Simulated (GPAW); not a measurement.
# How the form of the self-energy moves the gap of FeAs2 (Lollingite)

How much does the gap of FeAs2 (Lollingite) depend on the approximation to the self-energy?

Calculated with GPAW 26.7.0; LDA and many-body steps on it, plane waves.

**The experiments to reproduce.**

- Gap 200 meV: transport activation gap from resistivity above 200 K; electrical resistivity, thermal activation fit; bulk crystal (single crystal grown by chemical vapor transport) (“Highly Dispersive Electron Relaxation and Colossal Thermoelectricity in the Correlated Semiconductor FeSb2”, 2013, arxiv:1309.3048).

## Step 1: Starting point

Symmetry: Pnnm, No. 58, orthorhombic system. The conventional cell has a = 5.301 Å, b = 5.986 Å, c = 2.882 Å, α = 90.00°, β = 90.00°, γ = 90.00°. Fe has 6 As at 2.36 to 2.39 Å nearest. Nearest to As lie 3 Fe at 2.36 to 2.39 Å and 1 As at 2.49 Å. Farther neighbours are not listed.

Structure file:

```xyz
6
Lattice="5.3012 0.0000 0.0000 0.0000 5.9858 0.0000 0.0000 0.0000 2.8822" Properties=species:S:1:pos:R:3 pbc="T T T"
Fe    0.0000    0.0000    0.0000
Fe    2.6506    2.9929    1.4411
As    0.9346    2.1693    0.0000
As    4.3666    3.8165    0.0000
As    3.5852    0.8236    1.4411
As    1.7160    5.1622    1.4411
```

The cell and positions come from the Crystallography Open Database and are kept as given unless a step says otherwise.

## Step 2: Empty states on the mesh, 4×4×6 mesh, 118 bands

This step: GPAW 26.7.0; DFT, LDA, plane waves, PAW.

The sums over transitions need many empty states on a uniform mesh; this step solves for them.

Input file run.py:

```python
import json
import numpy as np
from gpaw.mpi import world
from gpaw import GPAW

calc = GPAW('gs.gpw').fixed_density(kpts={'size': (4, 4, 6), 'gamma': True},
    nbands=137,
    convergence={'bands': 118},
    txt='nscf.txt')
calc.write('full.gpw', mode='all')
res = {}
kpts = calc.get_ibz_k_points()
res['kpts'] = kpts
res['eigenvalues'] = [calc.get_eigenvalues(kpt=k) for k in range(len(kpts))]
res['n_electrons'] = calc.get_number_of_electrons()

if world.rank == 0:
    with open('result.json', 'w') as f:
        json.dump(res, f, default=lambda x: x.tolist())
```

On the command line:

```sh
$ mpirun -n 4 gpaw python run.py
```

Numbers of over 12 decimals in the logs are rounded to 6 here.

The log of the run:

```text
Diagonalizing LCAO Hamiltonian
Converting LCAO to pw mode
convergence criteria:
- Maximum integral of absolute [eigenst]ate change: 4e-08 eV^2 / valence electron
maximum number of iterations: 100

SCF iterations
|iter     |     time |      energy | eigst |  dens |
|iter:   1|  |             | +4.13 |       |
|iter:   2|  |             | +3.00 |       |
|iter:   3|  |             | +1.83 |       |
[...]
|iter:  17|  |             | -7.13 |       |
|iter:  18|  |             | -7.31 |       |
|iter:  19|  |             | -7.57c|       |
SCF steps: 19
  __  _  _
 | _ |_)|_||  |
 |__||  | ||/\| - 26.7.0

Input parameters:
  mode=PW(ecut=600.0),
  convergence={'bands': 118},
  gpts=array([30, 35, 18]),
  kpts=MonkhorstPack(size=(4, 4, 6), gamma=True),
  maxiter=100,
  nbands=137,
  occupations=Occupations(name='fermi-dirac', width=0.001, fixmagmom=False),
  parallel={},
  xc=XC(name='LDA')
# Writing to full.gpw (mode='all')
  [... matrices ...]

timing:  # [seconds]
  Total: 0.094  # ━━━━━━━━━━━━━━━━━━━━━━━━━━━━━━━━━━━━━━━━━━━━━━━━━━━━━━━━━━━
```

Run time: 2.2 min. Hardware: 4 MPI ranks of Arm Neoverse V2, shared host; peak memory 1.1 GiB; 8.6 min of CPU time.

This step gave:

```yaml
gap: 0.2474 eV
k_of_the_valence_top: 0, 0.5, 0.1667
k_of_the_conduction_bottom: 0, 0, 0.3333
least_direct_gap: 0.4546 eV
k_points_computed: 40
lowest_point_of_the_top_converged_band_above_the_valence_top: 47.45 eV
```

On this mesh the gap is 0.247 eV.

## Step 3: G0W0, Godby-Needs plasmon pole

G0W0 replaces the xc potential by the self-energy, built once from these orbitals. Only a window of levels is corrected, while the sums run over the empty bands that the input names.

This step: G0W0 with a vertex from the rALDA kernel on LDA, plane waves, PAW.

Input file run.py:

```python
import json
import numpy as np
from gpaw.mpi import world
from gpaw.response.g0w0 import G0W0

gw = G0W0('full.gpw',
    filename='gw',
    kpts=[0, 2, 6, 9],
    bands=(16, 20),
    ecut=65,
    nbands=108,
    integrate_gamma='WS',
    ppa=True,
    xc='rALDA',
    fxc_mode=None,
    fxc_modes=['GWP', 'GWS', 'GWG'],
    do_GW_too=True)
gw.calculate()
res = {mode: {k: v for k, v in r.items() if k != 'sigma_eskwn'}
       for mode, r in gw.all_results.items()}

if world.rank == 0:
    with open('result.json', 'w') as f:
        json.dump(res, f, default=lambda x: x.tolist())
```

On the command line:

```sh
$ mpirun -n 4 gpaw python run.py
```

The log of the run:

```text
Using integrator: PointIntegrator
FrequencyGridDescriptor(from 0.000+0.000j to 0.000+27.211j eV, 2 points)
Nonperiodic BCs:  [False False False]
Using integrator: PointIntegrator
FrequencyGridDescriptor(from 0.000+0.000j to 0.000+27.211j eV, 2 points)
Nonperiodic BCs:  [False False False]
  ___  _ _ _
 |   || | | |
 | | || | | |
 |__ ||_____|
 |___|

BZ k-points: Symmetries present (total): 4

  [... matrices ...]
96 k-points: 4 x 4 x 6 Monkhorst-Pack grid + [1/8,1/8,1/12]
40 k-points in the irreducible part of the Brillouin zone
       k-points in crystal coordinates                weights
   0:     0.00000000    0.00000000    0.00000000          1/96
   1:     0.00000000    0.00000000    0.16666667          2/96
   2:     0.00000000    0.00000000    0.33333333          2/96
   3:     0.00000000    0.00000000    0.50000000          1/96
   4:     0.00000000    0.25000000    0.00000000          2/96
   5:     0.00000000    0.25000000    0.16666667          4/96
   6:     0.00000000    0.25000000    0.33333333          4/96
   7:     0.00000000    0.25000000    0.50000000          2/96
   8:     0.00000000    0.50000000    0.00000000          1/96
   9:     0.00000000    0.50000000    0.16666667          2/96
          ...
  39:     0.50000000    0.50000000    0.50000000          1/96

Distributing spins, k-points and bands (1 x 4 x 4) over 4 processes
Number of blocks: 1

Quasi particle states:
k-points (IBZ indices): [0, 2, 6, 9]
Band range: (16, 20)
  [... matrices ...]
Computational parameters:
Plane wave cut-off: 65 eV
Number of bands: 108
Coulomb cutoff: None
Broadening: 0.1 eV

fxc modes: GW, GWG, GWP, GWS
Kernel: rALDA
Using Godby-Needs plasmon-pole approximation:
  Fitting energy: i*E0, E0 = 1.000 Hartree
Summing all q:

Calculating screened Coulomb potential
No Coulomb truncation
FrequencyGridDescriptor(from 0.000+0.000j to 0.000+27.211j eV, 2 points)
Removing empty qpoint cache files...

Calculating chi0 body with:
    Ground state adapter containing:
    Number of spins: 1
    Number of kpoints: 96
    Number of irreducible kpoints: 40
    Number of completely occupied states: 18
    Number of partially occupied states: 18
    Occupied states memory: 5.191040 M / cpu

    Linear response parametrization:
    q_c: [0.0, 0.0, 1.3877787807814457e-17]
    Number of frequency points: 2
    Planewave cutoff: 65.0
    Number of bands: 108
    Number of planewaves: 107
    Broadening (eta): 1e-06
    comm.size: 4
    kncomm.size: 4
    blockcomm.size: 1

    Memory estimate of potentially large arrays:
        chi0_wGG: 0.349396 M / cpu
Integrating chi0 body.

Symmetries of q_c:
    Direct symmetries (Uq -> q): 4
    Indirect symmetries (TUq -> q): 0
In total 4 allowed symmetries.

  [... matrices ...]
40 groups of equivalent kpoints. 58.333333% reduction.

Integral kind: response function
Integrating chi0 head and wings.

Symmetries of q_c:
    Direct symmetries (Uq -> q): 4
    Indirect symmetries (TUq -> q): 0
In total 4 allowed symmetries.

  [... matrices ...]
40 groups of equivalent kpoints. 58.333333% reduction.

Integral kind: response function wings
Calculating rALDA kernel at 65.0 eV cutoff
q point 0 complete
q point 1 complete
q point 2 complete
q point 3 complete
q point 4 complete
q point 5 complete
[...]
q point 10 complete
q point 11 complete
q point 12 complete
[... the further q-points ...]

Results:
f:      Occupation numbers
eps:     KS-eigenvalues [eV]
vxc:     KS vxc [eV]
exx:     Exact exchange [eV]
sigma:   Self-energies [eV]
dsigma:  Self-energy derivatives
Z:       Renormalization factors
qp:      QP-energies [eV]

k-point 0 (0): (0.000, 0.000, 0.000)                GWP
band       f     eps     vxc     exx   sigma  dsigma       Z      qp
                                                                  GWP
  16   1.000   8.473 -30.248 -34.981   6.062  -0.506   0.664   9.355
  17   1.000   8.558 -30.556 -35.289   6.076  -0.509   0.663   9.447
  18   0.000  10.237 -30.031 -26.164  -2.311  -0.443   0.693  11.315
  19   0.000  11.101 -15.395 -11.028  -3.452  -0.274   0.785  11.820
                                                                  GWS
  16   1.000   8.473 -30.248 -34.981   5.751  -0.438   0.695   9.181
  17   1.000   8.558 -30.556 -35.289   5.756  -0.440   0.695   9.268
[...]
GWG
[...]
GW
[...]
k-point 1 (2): (0.000, 0.000, 0.333)                GWP
band       f     eps     vxc     exx   sigma  dsigma       Z      qp
                                                                  GWP
[...]
GWS
[...]
GWG
[...]
GW
[...]
k-point 2 (6): (0.000, 0.250, 0.333)                GWP
band       f     eps     vxc     exx   sigma  dsigma       Z      qp
                                                                  GWP
[...]
GWS
[...]
GWG
[...]
GW
[...]
k-point 3 (9): (0.000, 0.500, 0.167)                GWP
band       f     eps     vxc     exx   sigma  dsigma       Z      qp
                                                                  GWP
[...]
GWS
[...]
GWG
[...]
GW
[...]
17   1.000   8.628 -26.784 -30.013   4.231  -0.410   0.709   9.339
  18   0.000   9.959 -23.405 -19.983  -2.236  -0.353   0.739  10.835
  19   0.000   9.959 -23.405 -19.983  -2.236  -0.353   0.739  10.835
```

The job ended after 13 min (4 MPI ranks; peak memory 4 GiB).

This step gave:

| Item | Value |
| --- | --- |
| gap with the vertex in the polarisability | 0.4404 eV |
| gap with the vertex in the self-energy | 0.7450 eV |
| gap with the vertex in both | 0.6104 eV |
| G0W0 gap on the mesh | 0.6149 eV |
| least direct G0W0 gap on the computed points | 0.7394 eV |
| Z at the valence top | 0.7094 |
| Z at the conduction bottom | 0.6940 |
| starting gap on the mesh | 0.2474 eV |
| k of the valence top | 0, 0.5, 0.1667 |
| k of the conduction bottom | 0, 0, 0.3333 |

The gap on the mesh goes from 0.25 eV to 0.61 eV, a correction of +0.37 eV.

## Step 4: G0W0 with rALDA vertex

Changes to run.py since step 3:

```diff
@@ -9,4 +9,4 @@
     bands=(16, 20),
-    ecut=65,
-    nbands=108,
+    ecut=39,
+    nbands=50,
     integrate_gamma='WS',
@@ -14,5 +14,3 @@
     xc='rALDA',
-    fxc_mode=None,
-    fxc_modes=['GWP', 'GWS', 'GWG'],
-    do_GW_too=True)
+    fxc_mode='GWG')
 gw.calculate()
```

On the command line:

```sh
$ mpirun -n 4 gpaw python run.py
```

The log of the run:

```text
Using integrator: PointIntegrator
FrequencyGridDescriptor(from 0.000+0.000j to 0.000+27.211j eV, 2 points)
Nonperiodic BCs:  [False False False]
Using integrator: PointIntegrator
FrequencyGridDescriptor(from 0.000+0.000j to 0.000+27.211j eV, 2 points)
Nonperiodic BCs:  [False False False]
  ___  _ _ _
 |   || | | |
 | | || | | |
 |__ ||_____|
 |___|

BZ k-points: Symmetries present (total): 4

  [... matrices ...]
96 k-points: 4 x 4 x 6 Monkhorst-Pack grid + [1/8,1/8,1/12]
40 k-points in the irreducible part of the Brillouin zone
       k-points in crystal coordinates                weights
   0:     0.00000000    0.00000000    0.00000000          1/96
   1:     0.00000000    0.00000000    0.16666667          2/96
   2:     0.00000000    0.00000000    0.33333333          2/96
[...]
9:     0.00000000    0.50000000    0.16666667          2/96
          ...
  39:     0.50000000    0.50000000    0.50000000          1/96

Distributing spins, k-points and bands (1 x 4 x 4) over 4 processes
Number of blocks: 1

Quasi particle states:
k-points (IBZ indices): [0, 2, 6, 9]
Band range: (16, 20)
  [... matrices ...]
Computational parameters:
Plane wave cut-off: 39 eV
Number of bands: 50
Coulomb cutoff: None
Broadening: 0.1 eV

fxc modes: GWG
Kernel: rALDA
Using Godby-Needs plasmon-pole approximation:
  Fitting energy: i*E0, E0 = 1.000 Hartree
Summing all q:

Calculating screened Coulomb potential
No Coulomb truncation
FrequencyGridDescriptor(from 0.000+0.000j to 0.000+27.211j eV, 2 points)
Removing empty qpoint cache files...

Calculating chi0 body with:
    Ground state adapter containing:
    Number of spins: 1
    Number of kpoints: 96
    Number of irreducible kpoints: 40
    Number of completely occupied states: 18
[...]
Integrating chi0 body.

Symmetries of q_c:
    Direct symmetries (Uq -> q): 4
    Indirect symmetries (TUq -> q): 0
In total 4 allowed symmetries.

  [... matrices ...]
40 groups of equivalent kpoints. 58.333333% reduction.

Integral kind: response function
Integrating chi0 head and wings.

Symmetries of q_c:
    Direct symmetries (Uq -> q): 4
    Indirect symmetries (TUq -> q): 0
In total 4 allowed symmetries.

  [... matrices ...]
40 groups of equivalent kpoints. 58.333333% reduction.

Integral kind: response function wings
Calculating rALDA kernel at 39.0 eV cutoff
q point 0 complete
q point 1 complete
q point 2 complete
[...]
q point 11 complete
q point 12 complete
[... the further q-points ...]

Results:
f:      Occupation numbers
eps:     KS-eigenvalues [eV]
vxc:     KS vxc [eV]
exx:     Exact exchange [eV]
sigma:   Self-energies [eV]
dsigma:  Self-energy derivatives
Z:       Renormalization factors
qp:      QP-energies [eV]

k-point 0 (0): (0.000, 0.000, 0.000)                GWG
band       f     eps     vxc     exx   sigma  dsigma       Z      qp
                                                                  GWG
  16   1.000   8.473 -30.248 -34.981   6.126  -0.469   0.681   9.421
  17   1.000   8.558 -30.556 -35.289   6.128  -0.471   0.680   9.506
  18   0.000  10.237 -30.031 -26.164  -1.671  -0.400   0.714  11.805
[...]
k-point 1 (2): (0.000, 0.000, 0.333)                GWG
band       f     eps     vxc     exx   sigma  dsigma       Z      qp
                                                                  GWG
[...]
k-point 2 (6): (0.000, 0.250, 0.333)                GWG
band       f     eps     vxc     exx   sigma  dsigma       Z      qp
                                                                  GWG
[...]
k-point 3 (9): (0.000, 0.500, 0.167)                GWG
band       f     eps     vxc     exx   sigma  dsigma       Z      qp
                                                                  GWG
[...]
18   0.000   9.959 -23.405 -19.983  -1.587  -0.339   0.747  11.329
  19   0.000   9.959 -23.405 -19.983  -1.587  -0.339   0.747  11.329
```

Elapsed: 3.6 min, on 4 MPI ranks; peak memory 2.4 GiB.

This step gave:

```
quasiparticle gap on the mesh                         : 0.7668 eV
least direct quasiparticle gap on the computed points : 0.7970 eV
Z at the valence top                                  : 0.7113
Z at the conduction bottom                            : 0.6965
starting gap on the mesh                              : 0.2474 eV
k of the valence top                                  : 0, 0.5, 0.1667
k of the conduction bottom                            : 0, 0, 0.3333
```

Against G0W0 in GPAW (4×4×6 mesh, 108 bands, screening to 65 eV, Godby-Needs plasmon pole), the gap moves by +0.152 eV.

## Step 5: The runs together

Times are wall times on 4 MPI ranks of Arm Neoverse V2, shared host, good to a factor of about two.

```csv
run,mesh,bands,screening cutoff (eV),DFT gap (eV),gap on the mesh (eV),direct (eV),time
"G0W0, Godby-Needs plasmon pole",4×4×6,108,65,0.247,0.615,0.739,13 min
G0W0 with rALDA vertex,4×4×6,50,39,0.247,0.767,0.797,3.6 min
```

## Step 6: What came out

- G0W0, Godby-Needs plasmon pole: 0.615 eV
- G0W0 with rALDA vertex: 0.767 eV
- known limits: not at the basis limit; no spin polarisation; d states lean on the start; no spin-orbit coupling; coarse k mesh

What this shows: G0W0 with rALDA vertex: +0.152 eV against G0W0, Godby-Needs plasmon pole, at other bands or cutoff, so not like for like. With the rALDA kernel as a vertex the gap is 0.44 eV (in the polarisability), 0.75 eV (in the self-energy) and 0.61 eV (in both), against 0.61 eV without. Against experiment, by G0W0, Godby-Needs plasmon pole: the gap of 0.61 eV lies +0.41 eV from the measured 200 meV (transport, 2013). These are gaps on the mesh, at modest bands and cutoff. The calculation has static nuclei and no excitons; a measured gap holds zero-point and thermal motion, which mostly lowers it. Bands and cutoff are finite, so the gap is not at the basis limit. The miss can reach some tenths of an eV and take either sign; the mesh is an error of its own. These stock PAW sets were not made for GW; the filled d or f shell of As lies in the frozen core, which bears on start and correction. The 4×4×6 mesh is coarse for this cell, which bears on the long-range parts of exchange and screening. Mesh or cutoff lie under what a gap needs, so these runs test behaviour and cost; their gaps are not to be quoted. The runs have no spin polarisation. For a closed low-spin shell that is the natural state; where a d or f shell is open it is a constraint, and the gap is then not the crystal's own. With d states at the gap, one-shot GW leans hard on its start. The many-body steps are scalar-relativistic: spin-orbit coupling is not in them.

[Paths, hosts, dates, memory and timing lines, banners, echoed tables and standing remarks are left out of the program output.]

[Logs are printed without paths, hosts, clocks, repeated set-up lines and the standing remarks that a program may print on its own settings, such as how far it seeks lower states.]

[Runs of the session that timed out or met a known fault of the program may be left out.]

[Hosts, paths, dates, database ids (printed as entryN), source tags and the programs' standing remarks are cut or masked in the printed files.]
